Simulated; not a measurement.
**Lattice dynamics of InTe (Fm-3m)**

How does InTe (Fm-3m) vibrate, and is this structure a minimum?

Main program and level: unnamed code; DFT PBEsol, scalar-relativistic, plane waves, PAW; PAW set soft_1.

**1. The structure**

It takes space group Fm-3m (No. 225, cubic). Conventional cell: a = 6.160 Å, b = 6.160 Å, c = 6.160 Å, α = 90.00°, β = 90.00°, γ = 90.00°. Nearest to In lie 6 Te at 3.08 Å. Nearest to Te lie 6 In at 3.08 Å. Farther neighbours and most contacts between anions are not listed.

**2. Bringing the structure to rest**

Harmonic phonons are second derivatives at a point where the forces vanish, and they are wanted at zero stress, so atoms and cell are relaxed first.

Contents of input.yaml:

```yaml
crystal:
  lattice:
    - [0.0, 3.08, 3.08]
    - [3.08, 0.0, 3.08]
    - [3.08, 3.08, 0.0]
  atoms:
    - { symbol: In, position: [0.0, 0.0, 0.0] }
    - { symbol: Te, position: [0.5, 0.5, 0.5] }
kpoints:
  mp_grid: { grid: [12, 12, 12] }
hamiltonian:
  xc: pbesol
  pseudopotentials: { kind: paw, paw: { folder: soft_1 }, xc_functional: pbe }
scf:
  occupations: { method: gaussian, width: 0.1 }
output:
  forces: true
  stress: true
  eigenvalues: true
relax:
  adjacent_minimum: "off"
  f_tol: 0.005
  max_steps: 80
  cell: { stress_tol: 0.05 }
```

On the command line:

```bash
> dft run input.yaml --threads 4 --pin off --max-ram 10240MiB --backend cpu --events-out ev --progress --plain --runs-dir out
```

Numbers of over 12 decimals in the logs are rounded to 6 here.

The log of the run:

```text
Engine: dft, x86_64-unknown-linux-gnu
Pseudopotentials: kind: paw
Pseudopotential: In, paw, valence charge 13, recommended cutoff 420 eV (normal), soft_1/In.paw
Pseudopotential: Te, paw, valence charge 16, recommended cutoff 420 eV (normal), soft_1/Te.paw
Functional definition: PBEsol
  exchange = pbesol_x
  correlation = pbesol_c
Crystal: 2 atoms, lattice volume = 58.436 Å³
Basis set: ecut = 420 eV, 1139 PW (Γ), exchange–correlation on 60×60×60 points (8 copies of the dense FFT grid, shifted against one another)
Bands: 19, of which v1, the nominal top of the filled ones, is band 15 counted from 1 (14 counted from 0)
Symmetry: 48 space group operations
Space group: Fm-3m (ITA 225), of the structure as read, at distance tolerance 3.9e-5 Å
k-points: 72 of 1728
Non-local potential: In, projectors of the file, l = 0: 2, l = 1: 2, l = 2: 2, l = 3: 1
Non-local potential: Te, projectors of the file, l = 0: 2, l = 1: 2, l = 2: 2, l = 3: 1
PAW form: soft (Blöchl's): semilocal exchange-correlation on the pseudo side does not see the compensation charge
PAW frozen core: In, regenerated for the run's functional, and the local potential with it (the file was generated under x = pbe(κ = 0.804, μ = 0.219515), c = pbe(β = 0.066725))
PAW frozen core: Te, regenerated for the run's functional, and the local potential with it (the file was generated under x = pbe(κ = 0.804, μ = 0.219515), c = pbe(β = 0.066725))
PAW one-centre angular grid: In, 590 points (default); XC on 64 Gauss nodes
PAW one-centre angular grid: Te, 590 points (default); XC on 64 Gauss nodes
Initial density: superposition of atomic densities (chi_scale 0.1, normalization cell, long waves kept (reshape's long-wave potential 0.00 eV rms))
Initial wavefunctions: pseudopotential atomic-orbital guess
Functional: x = pbesol(κ = 0.804, μ = 0.123457), c = pbesol(β = 0.046)
SCF iter   1: F=—  HF=-12427.681407 eV  |F-HF|=—  |Δ(HF+E_count)|=         —  Δρ=1.56e-2  dr2=1.17e-1  ethr=3.10e-3  ⟨swp⟩=7.0  Hψ=7727  notcnv=0
preconditioner: auto → Kerker (q_TF=auto, 2.428 Å⁻¹)  [metal: Δε(μ)=0.139 eV  Ē_g=14.347 eV  σ=0.100 eV  W_gap=0.48  n_scr=14 (ndim 8)  ℏωp=21.2 eV  f_vac=0.000  D(μ)=0.75/eV (n_scr^D=0)]
SCF iter   2: F=—  HF=-12427.655990 eV  |F-HF|=—  |Δ(HF+E_count)|=   2.54e-2  Δρ=9.08e-3  dr2=3.80e-2  ethr=4.02e-4  ⟨swp⟩=2.0  Hψ=2265  notcnv=0  defer=21
SCF iter   3: F=—  HF=-12427.650901 eV  |F-HF|=—  |Δ(HF+E_count)|=   5.09e-3  Δρ=1.70e-3  dr2=1.74e-3  ethr=1.31e-4  ⟨swp⟩=3.0  Hψ=2656  notcnv=0  defer=21
SCF iter   4: F=—  HF=-12427.651187 eV  |F-HF|=—  |Δ(HF+E_count)|=   2.86e-4  Δρ=6.03e-4  dr2=3.13e-4  ethr=5.98e-6  ⟨swp⟩=2.0  Hψ=1947  notcnv=0  defer=21
SCF iter   5: F=—  HF=-12427.651255 eV  |F-HF|=—  |Δ(HF+E_count)|=   6.76e-5  Δρ=1.97e-4  dr2=3.87e-5  ethr=1.08e-6  ⟨swp⟩=2.0  Hψ=1985  notcnv=0  defer=21
SCF iter   6: F=—  HF=-12427.651271 eV  |F-HF|=—  |Δ(HF+E_count)|=   1.61e-5  Δρ=6.20e-5  dr2=3.53e-6  ethr=1.33e-7  ⟨swp⟩=2.0  Hψ=2045  notcnv=0  defer=21
SCF iter   7: F=—  HF=-12427.651272 eV  |F-HF|=—  |Δ(HF+E_count)|=   1.30e-6  Δρ=1.60e-5  dr2=2.14e-7  ethr=1.22e-8  ⟨swp⟩=2.0  Hψ=2378  notcnv=0  defer=21
SCF iter   8: F=-12427.651272 eV  HF=-12427.651272 eV  |F-HF|=4.21e-9  |Δ(HF+E_count)|=   2.95e-8  Δρ=2.83e-6  dr2=2.95e-9  ethr=3.45e-10  ⟨swp⟩=8.2  Hψ=7354  notcnv=0
SCF 1 converged in 8 iterations: F = -12427.651272 eV  dr2 = 2.95e-9
  greatest PAW one-centre occupation: 0.998 electrons in one spin orbital (limit 2), on the Te atom at site 1 (counted from 0), in its partial waves of l = 2
relax step   1: F+E_penalty+E_count = -12427.65127234 eV  Δ(F+E_penalty+E_count) = +0.000e0 eV  max|allowed force component| = 2.058e-29 eV/Å  Δτ_max = 0.0000 Å  P = -0.055 GPa  Ω = 58.436 Å³  (8 SCF iters, dr2 threshold 1.00e-7 eV, accepted)
Crystal: 2 atoms, lattice volume = 58.345 Å³
Initial density: handed on by an earlier stage of this run
Initial wavefunctions: those handed on with the density
iter 1 solved again at ethr=6.54e-9 eV; its pass at ethr=3.10e-3 eV (dr2=1.90e-6 eV) is discarded
SCF iter   1: F=—  HF=-12427.651296 eV  |F-HF|=—  |Δ(HF+E_count)|=         —  Δρ=2.96e-5  dr2=6.12e-7  ethr=6.54e-9  ⟨swp⟩=3.2  Hψ=9207  notcnv=0
preconditioner: auto → Kerker (q_TF=auto, 2.428 Å⁻¹)  [metal: Δε(μ)=0.018 eV  Ē_g=14.302 eV  σ=0.100 eV  W_gap=0.10  n_scr=14 (ndim 8)  ℏωp=21.2 eV  f_vac=0.004  D(μ)=0.79/eV (n_scr^D=0)]
SCF iter   2: F=—  HF=-12427.651297 eV  |F-HF|=—  |Δ(HF+E_count)|=   1.23e-6  Δρ=1.95e-5  dr2=2.74e-7  ethr=2.11e-9  ⟨swp⟩=1.0  Hψ=1368  notcnv=0
SCF iter   3: F=—  HF=-12427.651297 eV  |F-HF|=—  |Δ(HF+E_count)|=   1.20e-8  Δρ=4.31e-6  dr2=2.07e-8  ethr=9.43e-10  ⟨swp⟩=2.0  Hψ=1535  notcnv=0
SCF iter   4: F=-12427.651297 eV  HF=-12427.651297 eV  |F-HF|=3.06e-10  |Δ(HF+E_count)|=   3.28e-9  Δρ=1.48e-6  dr2=2.41e-9  ethr=2.59e-11  ⟨swp⟩=5.7  Hψ=5614  notcnv=0
SCF 2 converged in 4 iterations: F = -12427.651297 eV  dr2 = 2.41e-9
relax step   2: F+E_penalty+E_count = -12427.65129696 eV  Δ(F+E_penalty+E_count) = -2.462e-5 eV  max|allowed force component| = 7.231e-30 eV/Å  Δτ_max = 0.0000 Å  P = +0.021 GPa  Ω = 58.345 Å³  energy of the carried Pulay correction = +1.491e-5 eV  (4 SCF iters, dr2 threshold 7.50e-9 eV, accepted)
Initial wavefunctions: pseudopotential atomic-orbital guess (no wavefunctions were taken with the density)
iter 1 solved again at ethr=4.62e-7 eV; its pass at ethr=3.10e-3 eV (dr2=1.34e-4 eV) is discarded
SCF iter   1: F=—  HF=-12427.651281 eV  |F-HF|=—  |Δ(HF+E_count)|=         —  Δρ=2.24e-6  dr2=2.48e-9  ethr=4.62e-7  ⟨swp⟩=3.0  Hψ=11551  notcnv=0
eigensolver tolerance schedule: the retry pair's looser diagonalisation over-reported the residual by 53923.56 of it (diagonalisation noise at an unbounded share of the residual, at the tolerance the schedule requests for it); recorded, not acted on — ethr = c·dr2/N_el stays at c = 1.0e-1
SCF iter   2: F=—  HF=-12427.651280 eV  |F-HF|=—  |Δ(HF+E_count)|=   1.08e-6  Δρ=1.71e-6  dr2=1.68e-9  ethr=8.56e-12  ⟨swp⟩=3.4  Hψ=3551  notcnv=0
SCF iter   3: F=—  HF=-12427.651280 eV  |F-HF|=—  |Δ(HF+E_count)|=  2.00e-11  Δρ=7.60e-7  dr2=4.71e-10  ethr=5.81e-12  ⟨swp⟩=2.2  Hψ=2312  notcnv=0
SCF iter   4: F=—  HF=-12427.651280 eV  |F-HF|=—  |Δ(HF+E_count)|=  4.13e-10  Δρ=7.28e-7  dr2=1.64e-10  ethr=1.62e-12  ⟨swp⟩=2.8  Hψ=2244  notcnv=0
SCF iter   5: F=—  HF=-12427.651280 eV  |F-HF|=—  |Δ(HF+E_count)|=  1.15e-10  Δρ=2.33e-7  dr2=1.32e-11  ethr=1.00e-12  ⟨swp⟩=5.8  Hψ=7877  notcnv=0
SCF iter   6: F=-12427.651280 eV  HF=-12427.651280 eV  |F-HF|=0.00e0  |Δ(HF+E_count)|=  1.09e-11  Δρ=9.71e-8  dr2=2.50e-12  ethr=1.00e-12  ⟨swp⟩=5.0  Hψ=5399  notcnv=0
SCF 3 converged in 6 iterations: F = -12427.651280 eV  dr2 = 2.50e-12
relax step   3: F+E_penalty+E_count = -12427.65128021 eV  Δ(F+E_penalty+E_count) = +1.676e-5 eV  max|allowed force component| = 7.445e-30 eV/Å  Δτ_max = 0.0000 Å  P = +0.021 GPa  Ω = 58.345 Å³  stress off target by 2.07e-2 GPa  SCF on the basis re-selected at this cell (its energy is not comparable with the rows above)  (6 SCF iters)
basis re-selected at this cell: Δ(F+E_penalty+E_count) = +1.676e-5 eV, ΔP = -0.000 GPa vs the last step (what re-selecting the basis moved, of the pressure what is left beyond the Pulay correction that the steps carried, after the strain that the cell walked since its last selection, with what the two solves' SCF thresholds leave and, on support functions, any second-order correction that the steps lacked; it is no m [...]
SCF converged after 6 iterations
Free energy (F): -12427.651280 eV
Harris-Foulkes:  -12427.651280 eV  (|F-HF|=0.00e0)
Internal energy: -12427.647334 eV  (E = F + TS)
E sigma→0 (E₀):  -12427.649307 eV
Entropy (-TS):   -0.003946 eV (-1.973 meV/atom)
Fermi energy:    9.753787 eV
--- Per-component energies (eV) ---
  E_band       = -278.761409
  E_kinetic    = 390.037191
  E_local      = -2622.581821  (includes V_loc(G=0)·N_el)
  E_nonlocal   = 396.855114
  E_hartree    = 1210.018560
  E_xc         = -264.009428
  E_vxc        = -192.438966  (∫ρ·V_xc dr)
  E_paw        = -8729.775147  (= ΣΔE_a)
  E_vpaw       = -670.670333  (= ΣTr[D̂ρ^β])
  E_aug_tail   = 0.000211  (compensation charges beyond the density's cutoff)
  E_ewald      = -2808.802728
  E_core_change = 0.610715  (= ΣΔE_core)
  E_smearing   = -0.003946  (= −TS)
  E_closure    = 0.000000  (closes the sum)
  Σ components = -12427.651280   (vs F -12427.651280, Δ=0.00e0)
--- Forces (eV/Å), atoms counted from 1 ---
  atom   1  In    -0.00000000    -0.00000000     0.00000000
  atom   2  Te     0.00000000    -0.00000000     0.00000000
  max |Σ_I F_I| component: 1.46e-29 eV/Å
--- Stress (GPa, compression-positive) ---
        0.020731       0.000000      -0.000000
       -0.000000       0.020731       0.000000
       -0.000000       0.000000       0.020731
  P = ⅓ Tr σ = 0.0207 GPa (0.207 kbar)
--- Band table (eV; the first three rows and the last of 72) ---
  k-point 0: bands = [... 11 lower, 7.5348, 8.1678, 8.1678, 8.1678, 15.0953, 15.0953, 15.0953, 15.3353]
  k-point 1: bands = [... 11 lower, 6.6855, 8.1765, 8.1765, 8.9358, 14.4525, 14.5967, 14.5967, 15.4310]
  k-point 2: bands = [... 11 lower, 5.5850, 8.2050, 8.2050, 9.7742, 13.6378, 13.7633, 13.7633, 15.4287]
  k-point 71: bands = [... 11 lower, 4.2769, 5.3295, 5.3295, 10.1317, 12.3522, 15.0578, 15.0578, 17.9278]
--- Relaxed structure (2 steps of the walk, 2 accepted, 1 SCFs on fresh bases) ---
  F+E_penalty+E_count = -12427.65128021 eV   max|allowed force component| = 7.445e-30 eV/Å   (the final SCF, on the basis selected at the relaxed cell)
  cell:  # Å, volume = 58.3450 Å³
    - [0, 3.078397, 3.078397]
    - [3.078397, 0, 3.078397]
    - [3.078397, 3.078397, 0]
  atoms:
    - { symbol: In, position: [0, 0, 0] }
    - { symbol: Te, position: [0.5, 0.5, 0.5] }
```

It took 2.9 s on 4 threads of Intel Xeon Platinum 8488C (Sapphire Rapids), shared host; peak memory 0.47 GiB.

Little changed from the start: no atom moved by 0.005 Å and no cell edge by 0.1 %.

Numbers from this step:

```yaml
pressure: 0.02073 GPa
volume_per_atom: 29.17 Å³
gap_on_the_k_mesh: 0 eV
```

In this step the volume went from 29.22 to 29.17 Å³/atom.

**3. Tight relaxation**

Phonons need a cell at rest on their own settings, so the relaxation is repeated with tight tolerances on forces and stress on the k mesh and occupations of the first response run.

input.yaml, the sections that differ from step 2:

```yaml
crystal:
  lattice:
    - [0.0, 3.0783970598, 3.0783970598]
    - [3.0783970598, 0.0, 3.0783970598]
    - [3.0783970598, 3.0783970598, 0.0]
  atoms:
    - { symbol: In, position: [0.0, 0.0, 0.0] }
    - { symbol: Te, position: [0.5, 0.5, 0.5] }
scf:
  occupations: { method: methfessel_paxton, width: 0.2 }
relax:
  adjacent_minimum: "off"
  f_tol: 0.001
  max_steps: 60
  cell: { stress_tol: 0.01 }
# kpoints, hamiltonian, output: as in step 2
```

The log of the run:

```text
[...]
Crystal: 2 atoms, lattice volume = 58.345 Å³
Basis set: ecut = 420 eV, 1139 PW (Γ), exchange–correlation on 60×60×60 points (8 copies of the dense FFT grid, shifted against one another)
Bands: 19, of which v1, the nominal top of the filled ones, is band 15 counted from 1 (14 counted from 0)
Symmetry: 48 space group operations
[...]
k-points: 72 of 1728
[...]
k-point 71: bands = [... 11 lower, 4.2770, 5.3294, 5.3294, 10.1316, 12.3522, 15.0578, 15.0578, 17.9278]
--- Relaxed structure (1 steps of the walk, 1 accepted, 1 SCFs on fresh bases) ---
[...]
cell:  # Å, volume = 58.3450 Å³
    - [0.0, 3.0783970598, 3.0783970598]
    - [3.0783970598, 0.0, 3.0783970598]
    - [3.0783970598, 3.0783970598, 0.0]
  atoms:
    - { symbol: In, position: [0.0, 0.0, 0.0] }
    - { symbol: Te, position: [0.500000, 0.500000, 0.500000] }
[key lines of the parts left out:]
SCF converged after 5 iterations
Free energy (F): -12427.649108 eV
Fermi energy:    9.755181 eV
P = ⅓ Tr σ = 0.0081 GPa (0.081 kbar)
```

Run time: 2.1 s. Hardware: 4 threads; peak memory 0.47 GiB; 7 s of CPU time.

Little changed from the start: no atom moved by 0.005 Å and no cell edge by 0.1 %.

This step gave:

```
pressure : 0.008055 GPa
```

The forces vanish by symmetry and the pressure is 0.008 GPa, within the tolerances set. The cell now holds 29.17 Å³/atom.

**4. Zone-centre response**

The zone centre comes first: it holds the modes that light can see, as far as symmetry allows. No field response is asked, since the mesh shows no gap.

input.yaml, as its differences from that of step 3:

```diff
@@ -16,9 +16,4 @@
 output:
-  forces: true
-  stress: true
   eigenvalues: true
-relax:
-  adjacent_minimum: "off"
-  f_tol: 0.001
-  max_steps: 60
-  cell: { stress_tol: 0.01 }
+phonons:
+  method: dfpt
```

The log of the run:

```text
[...]
Crystal: 2 atoms, lattice volume = 58.345 Å³
Basis set: ecut = 420 eV, 1139 PW (Γ), exchange–correlation on 60×60×60 points (8 copies of the dense FFT grid, shifted against one another)
Bands: 19, of which v1, the nominal top of the filled ones, is band 15 counted from 1 (14 counted from 0)
Symmetry: 48 space group operations
k-points: 163 of 1728 (irreducible under 8 space group operations, time reversal used)
[...]
SCF iter   1: F=—  HF=-12427.679247 eV  |F-HF|=—  |Δ(HF+E_count)|=         —  Δρ=1.56e-2  dr2=1.17e-1  ethr=3.10e-3  ⟨swp⟩=6.7  Hψ=16960  notcnv=0
[...]
SCF iter  10: F=-12427.649108 eV  HF=-12427.649108 eV  |F-HF|=0.00e0  |Δ(HF+E_count)|=  4.37e-11  S|Δr|=    0.00e0  Δρ=1.14e-7  dr2=7.63e-12  ethr=1.00e-12  ⟨swp⟩=5.5  Hψ=17531  notcnv=0
SCF 1 converged in 10 iterations: F = -12427.649108 eV  dr2 = 7.63e-12
[...]
DFPT response loops at Γ: preconditioner auto → Kerker (q_TF=auto, 2.428 Å⁻¹) (partly filled bands, converged f_vac=0.004); β = 1.00, the filter's whole step (`scf.mixing.beta` (0.50) is not read by the response loops under this deck's `scf.mixing.preconditioner`; to damp them name `kerker` or `kerker_dos`, under which they read `scf.mixing.beta`, and type it under 1.00, their step now; both keys bind the ground state too); Broyden in place of MSR1
SCF converged after 10 iterations
[...]
Free energy (F): -12427.649108 eV
[...]
Internal energy: -12427.650268 eV  (E = F + TS)
E sigma→0 (E₀):  -12427.649398 eV
Entropy (-TS):   0.001161 eV (0.580 meV/atom)
Fermi energy:    9.755181 eV
[...]
--- Band table (eV; the first three rows and the last of 163) ---
  k-point 0: bands = [... 11 lower, 7.5348, 8.1676, 8.1676, 8.1676, 15.0954, 15.0954, 15.0954, 15.3353]
  k-point 1: bands = [... 11 lower, 6.6854, 8.1762, 8.1762, 8.9357, 14.4525, 14.5967, 14.5967, 15.4310]
  k-point 2: bands = [... 11 lower, 5.5849, 8.2048, 8.2048, 9.7741, 13.6379, 13.7634, 13.7634, 15.4288]
  k-point 162: bands = [... 11 lower, 4.2770, 5.3294, 5.3294, 10.1316, 12.3522, 15.0578, 15.0578, 17.9278]
--- Phonons (Γ-DFPT): 2 representative perturbations + reference, on 163 of 1728 k-points (Σ response iterations 6) ---
  k mesh reduced under 8 symmetry operations, with k and −k counted as one. Each operation leaves every solved perturbation unchanged. A smaller set is not used because it would not reduce the number of displacements times k-points to solve
  ASR residual: 8.032e-5 → 0.000e0 eV/Å²; symmetrization residual: 1.222e-5 eV/Å²
  ASR residual per site (eV/Å²): 8.03e-5 3.82e-5
  Γ frequencies (cm⁻¹): 0.00 0.00 0.00 91.42 91.42 91.42
  non-analytic LO–TO correction: not included (Born effective charges unavailable; polar crystals: no LO–TO splitting at Γ)
```

Elapsed: 9.9 s, on 4 threads; peak memory 0.85 GiB; 36 s of CPU time.

Reading the cycles: dr2 is the Hartree energy of the density residual (eV), the measure of convergence; HF is the Harris–Foulkes estimate of the energy, which meets the free energy F at convergence.

Numbers from this step:

- sum-rule residual before enforcement: 8.03e-5 eV/Å²
- point group: m-3m
- highest optical mode at the zone centre (no LO-TO term): 91.42 cm⁻¹
- lowest optical zone-centre mode: 91.42 cm⁻¹

Patterns of degenerate modes are one choice out of their space. Modes at Γ, with each element's share of the kinetic energy:

```csv
mode,frequency (cm⁻¹),symmetry,In %,Te %
1,0.0,acoustic,47,53
2,0.0,acoustic,47,53
3,0.0,acoustic,47,53
4,91.4,T1u,53,47
5,91.4,T1u,53,47
6,91.4,T1u,53,47
```

Displacements in mode 4 (91.4 cm⁻¹), the largest set to 1:
```
In1  0.00 -0.09  1.00
Te2  0.00  0.08 -0.90
```

Before it was imposed, the acoustic sum rule was missed by 8.0e-5 eV/Å². Small misses are needed for a sound result but don't prove that mesh and cutoff are converged. The lowest optical mode is real, 91.4 cm⁻¹.

(Continued in part 2 of 2.)

[Logs are printed without paths, hosts, clocks, repeated set-up lines and the standing remarks that a program may print on its own settings, such as how far it seeks lower states.]

[Hosts, paths, dates, database ids (printed as entryN), source tags and the programs' standing remarks are cut or masked in the printed files.]
